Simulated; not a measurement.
# Calculated records

**CoTe2 (Pnnm): phonon-mediated transition temperature**

The structure is orthorhombic, space group Pnnm (No. 58). Conventional cell: a = 5.259 Å, b = 6.190 Å, c = 3.863 Å, α = 90.00°, β = 90.00°, γ = 90.00°. Co has 6 Te at 2.54 to 2.55 Å nearest. Nearest to Te lie 3 Co at 2.54 to 2.55 Å and 1 Te at 2.97 Å. Farther neighbours and most contacts between anions are not listed.

```xyz
6
Lattice="5.2587 0.0000 0.0000 0.0000 6.1904 0.0000 0.0000 0.0000 3.8634" Properties=species:S:1:pos:R:3 pbc="T T T"
Co    0.0000    0.0000    0.0000
Co    2.6294    3.0952    1.9317
Te    1.2068    2.2316    0.0000
Te    1.4225    5.3268    1.9317
Te    4.0519    3.9588    0.0000
Te    3.8362    0.8636    1.9317
```

```
method                                 : DFT PBEsol, scalar-relativistic, plane waves, PAW; PAW set soft_1
program                                : unnamed code
settings of one run                    : cutoff 420 eV, 4×4×6 k-mesh, Methfessel-Paxton occupations, smearing width 0.2 eV, 12×8×16 scattering mesh, 2×1×2 q-mesh, PAW set soft 1
cost                                   : 6 runs, 17 min in all on 8 threads of Arm Neoverse V2, shared host (the runs of this entry)
notes                                  : The program’s warnings: eigensolver not converged. The q mesh has one point along an axis, so branches along it are rough. The resistivity is not converged: the component that moves most changes by 13 % between the two finest meshes at 300 K. By the run’s own test the transition temperature is not converged in the fine mesh. The run’s transport test calls it not converged in the mesh; ρ(300 K) moves by 13 % in the component that moves most. These meshes are coarse. μ* is a typed number, phonons are harmonic, and spin fluctuations are left out; at μ* = 0.13 McMillan’s formula turns 1 % in λ into about 7.4 % in Tc.
meshes                                 : q 2×1×2, k 4×4×6, scattering 12×8×16
coupling constant λ                    : 0.408
log mean phonon energy ħω_log          : 15.8 meV
Allen–Dynes Tc at μ* = 0.1             : 0.877 K
Allen–Dynes Tc at μ* = 0.13            : 0.396 K
anisotropic Eliashberg Tc at μ* = 0.1  : 0.904 K
anisotropic Eliashberg Tc at μ* = 0.13 : 0.427 K
```

In the last run (PBEsol, q 2×1×2, k 4×4×6, scattering 12×8×16), with λ = 0.41 and ħω_log = 15.8 meV, Tc at μ* = 0.13 is 0.39 K by McMillan's formula, 0.40 K by Allen and Dynes's and 0.43 K by the anisotropic Eliashberg equations. Raising μ* from 0.10 to 0.16 lowers the Allen–Dynes value from 0.88 to 0.13 K.

[Logs are printed without paths, hosts, clocks, repeated set-up lines and the standing remarks that a program may print on its own settings, such as how far it seeks lower states.]

[Hosts, paths, dates, database ids (printed as entryN), source tags and the programs' standing remarks are cut or masked in the printed files.]
